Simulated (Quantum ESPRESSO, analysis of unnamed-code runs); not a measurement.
# Al2ZnS4 (Fd-3m):H_i (0), modes by finite differences (Quantum ESPRESSO), part 2 of 2

Aim: the highest vibrational modes at H_i in Al2ZnS4 (Fd-3m), charge 0, from forces under small displacements. Model: a cell of 56 host atoms with 1 H put in.

Quantum ESPRESSO 7.5; Quantum ESPRESSO plane-wave DFT, PBEsol, GBRV 1.5 PBEsol potentials; relaxation and finite-displacement force constants of a defect supercell.

So far: Set-up; Relaxation.

**2. Relaxation (continued)**

Level of this step: Quantum ESPRESSO plane-wave DFT, PBEsol, GBRV 1.5 PBEsol potentials; relaxation of all atoms of a defect supercell at fixed charge in a uniform background (Quantum ESPRESSO).

Relaxation path:

```
step  energy less that of the first step (eV)
   0                                   0.0000
   1                                  -3.4374
   2                                  -3.7939
   3                                  -4.0027
   4                                  -4.0690
   5                                  -4.0969
   6                                  -4.1229
   7                                  -4.1357
   8                                  -4.1432
   9                                  -4.1477
  10                                  -4.1505
  11                                  -4.1523
  12                                  -4.1534
  13                                  -4.1541
  14                                  -4.1547
  15                                  -4.1551
  16                                  -4.1553
  17                                  -4.1554
```

The atoms that moved most (Å):

```
atom      dx      dy      dz  length
Zn18  -0.345   0.355   0.347   0.605
 S26   0.146  -0.155  -0.156   0.264
Al12   0.111  -0.051  -0.026   0.125
 Al1   0.030  -0.108  -0.032   0.116
 Al6   0.021  -0.016  -0.096   0.100
 S34   0.030   0.058   0.068   0.094
 S50  -0.059   0.041  -0.006   0.072
 S54  -0.050   0.009   0.049   0.070
```

First to last step the energy falls by 4.155 eV; the largest move, 0.60 Å, is that of Zn18.

**3. Displaced atoms**

Forces at +u and −u give one row of force constants by a central difference; the threshold is tighter, since small differences of forces are read.

6 atoms, the light atom and those nearest to it (Zn18, S26, S34, S50, S54 and H57) are moved by ±0.015 Å along x, y and z, one at a time: 36 runs. The first:

File pw.in:

```
&CONTROL
  calculation = 'scf'
  prefix = 'pwscf'
  outdir = './tmp'
  pseudo_dir = './pseudo'
  tprnfor = .true.
  disk_io = 'low'
/
&SYSTEM
  ibrav = 0
  A = 9.97230979
  nat = 57
  ntyp = 4
  ecutwfc = 45
  ecutrho = 360
  nbnd = 209
  occupations = 'smearing'
  smearing = 'fd'
  degauss = 0.00073499
  nspin = 2
  starting_magnetization(1) = 0.1667
  starting_magnetization(2) = 0.025
  starting_magnetization(3) = 0.0833
  starting_magnetization(4) = 0.5
  tot_magnetization = 1
  nosym = .true.
/
&ELECTRONS
  conv_thr = 1d-09
  electron_maxstep = 100
  mixing_beta = 0.3
  startingpot = 'file'
  startingwfc = 'file'
/
ATOMIC_SPECIES
Al    26.9815 al_pbesol_v1.uspp.F.UPF
Zn    65.3800 zn_pbesol_v1.uspp.F.UPF
S     32.0600 s_pbesol_v1.4.uspp.F.UPF
H      1.0080 h_pbesol_v1.4.uspp.F.UPF
CELL_PARAMETERS alat
   1.0000000001    0.0000000000    0.0000000000
   0.0000000000    1.0000000001    0.0000000000
   0.0000000000    0.0000000000    1.0000000001
ATOMIC_POSITIONS alat
Al     0.3779751219    0.3646674551    0.6213697880
Al     0.3753771158    0.8773663473    0.1273426945
[... 15 atom lines left out ...]
Zn     0.2151004582    0.7857057347    0.7856763298
[... 7 atom lines left out ...]
S      0.3997436777    0.5998579079    0.5997453896
[... 7 atom lines left out ...]
S      0.3840353064    0.8894357769    0.8895412209
[... 15 atom lines left out ...]
S      0.1097351663    0.8896924890    0.6152830177
[... 3 atom lines left out ...]
S      0.1099148526    0.6152330758    0.8895396769
[... 2 atom lines left out ...]
H      0.3140709545    0.6863827656    0.6838385771
K_POINTS gamma
```

Launch:

```sh
> OMP_NUM_THREADS=1 mpirun -n 4 pw.x -in pw.in > pw.out
```

Output:

```text
[shortened: banners, details of potentials and solvers, and blank lines are left out]
[banner, memory and clock lines left out]
     gamma-point specific algorithms are used
     one sub-group per band group will be used
     bravais-lattice index     =            0
     lattice parameter (alat)  =      18.8449  a.u.
     unit-cell volume          =    6692.4307 (a.u.)^3
     number of atoms/cell      =           57
     number of atomic types    =            4
     number of electrons       =       401.00 (up: 201.00, down: 200.00)
     number of Kohn-Sham states=          209
     kinetic-energy cutoff     =      45.0000  Ry
     charge density cutoff     =     360.0000  Ry
     scf convergence threshold =      1.0E-09
     mixing beta               =       0.3000
     number of iterations used =            8  plain     mixing
     Exchange-correlation= SLA  PW   PSX  PSC
                           (   1   4  10   8   0   0   0)
     crystal axes: (cart. coord. in units of alat)
[...]
./tmp/pwscf.save/charge-density
     Self-consistent Calculation
     iteration #  1     ecut=    45.00 Ry     beta= 0.30
[...]
total energy              =   -4570.18480353 Ry
     estimated scf accuracy    <       0.50134420 Ry
     total magnetization       =     1.00 Bohr mag/cell
[...]
iteration # 14     ecut=    45.00 Ry     beta= 0.30
[...]
k = 0.0000 0.0000 0.0000 ( 17025 PWs)   bands (ev):
[...]
k = 0.0000 0.0000 0.0000 ( 17025 PWs)   bands (ev):
[...]
the spin up/dw Fermi energies are     8.5523    6.9154 ev
!    total energy              =   -4570.11369300 Ry
     estimated scf accuracy    <          8.4E-10 Ry
[...]
total magnetization       =     1.00 Bohr mag/cell
     absolute magnetization    =     1.10 Bohr mag/cell
     convergence has been achieved in  14 iterations
     Forces acting on atoms (cartesian axes, Ry/au):
     atom    1 type  1   force =    -0.00016913   -0.00016966    0.00014131
[...]
Total force =     0.007087     Total SCF correction =     0.000106
```

Force on H57 when it is itself moved (eV/Å):

```csv
move,Fx,Fy,Fz
−x,0.0448,-0.0427,-0.0397
+x,-0.0644,0.0596,0.0607
−y,-0.0614,0.0631,0.0611
+y,0.0409,-0.0470,-0.0400
−z,-0.0604,0.0589,0.0637
+z,0.0401,-0.0422,-0.0437
```

**4. The modes**

The force constants among the moved atoms are symmetrised, corrected on the diagonal by the sum over all atoms, weighted by the masses and diagonalised.

Frequencies (cm⁻¹): 113, 140, 141, 207, 215, 250, 264, 264, 267, 267, 268, 294, 295, 326, 343, 389, 390, 1687.

The highest, neighbours within 1.3 cm⁻¹ together:

```
mode (cm⁻¹)  modes  mostly on  share
       1687      1        H57   0.98
        389      2  3 S atoms   0.76
        343      1  3 S atoms   0.99
        326      1        S26   0.88
        295      2  4 S atoms   0.67
        267      3  4 S atoms   0.97
        264      2  4 S atoms   1.00
```

With one mass changed (modes that lie mostly on that atom and can be followed):

```
atom  new mass (u)  mode (cm⁻¹)  with the new mass (cm⁻¹)  old over new
 H57         2.014         1687                      1203         1.402
```

**5. Outcome**

```yaml
atoms_displaced: 6
highest_modes: 1687, 389 (2 modes), 343, 326 cm⁻¹
highest_mode_lies_on: H57, share 0.98
```

In words: The highest mode lies at 1687 cm⁻¹, with a share of 0.98 on H57. In the relaxed cell the nearest neighbours of H57 are S26 at 1.48 Å, Zn18 at 1.74 Å and S50 at 2.95 Å. Whether the electrons beyond those of H⁺ bind to the hydrogen or fill the cell's lowest conduction state wasn't tested here. A mass of 2.01 u on H57 moves the 1687 cm⁻¹ mode to 1203 cm⁻¹, a ratio of 1.402 against 1.414 for the atom alone on a fixed wall. The host's spectrum isn't part of this session; modes inside it are discrete here only because the other atoms are held. Limits: harmonic modes at zero temperature, one cell at the zone centre, and PBEsol's own bond lengths, which move frequencies by a few per cent; hydrogen in a bridge or a short hydrogen bond is strongly anharmonic, and modes on the outer displaced atoms depend on the cut.

[Logs are printed without paths, hosts, clocks, repeated set-up lines and the standing remarks that a program may print on its own settings, such as how far it seeks lower states.]

[Hosts, paths, dates, database ids (printed as entryN), source tags and the programs' standing remarks are cut or masked in the printed files.]
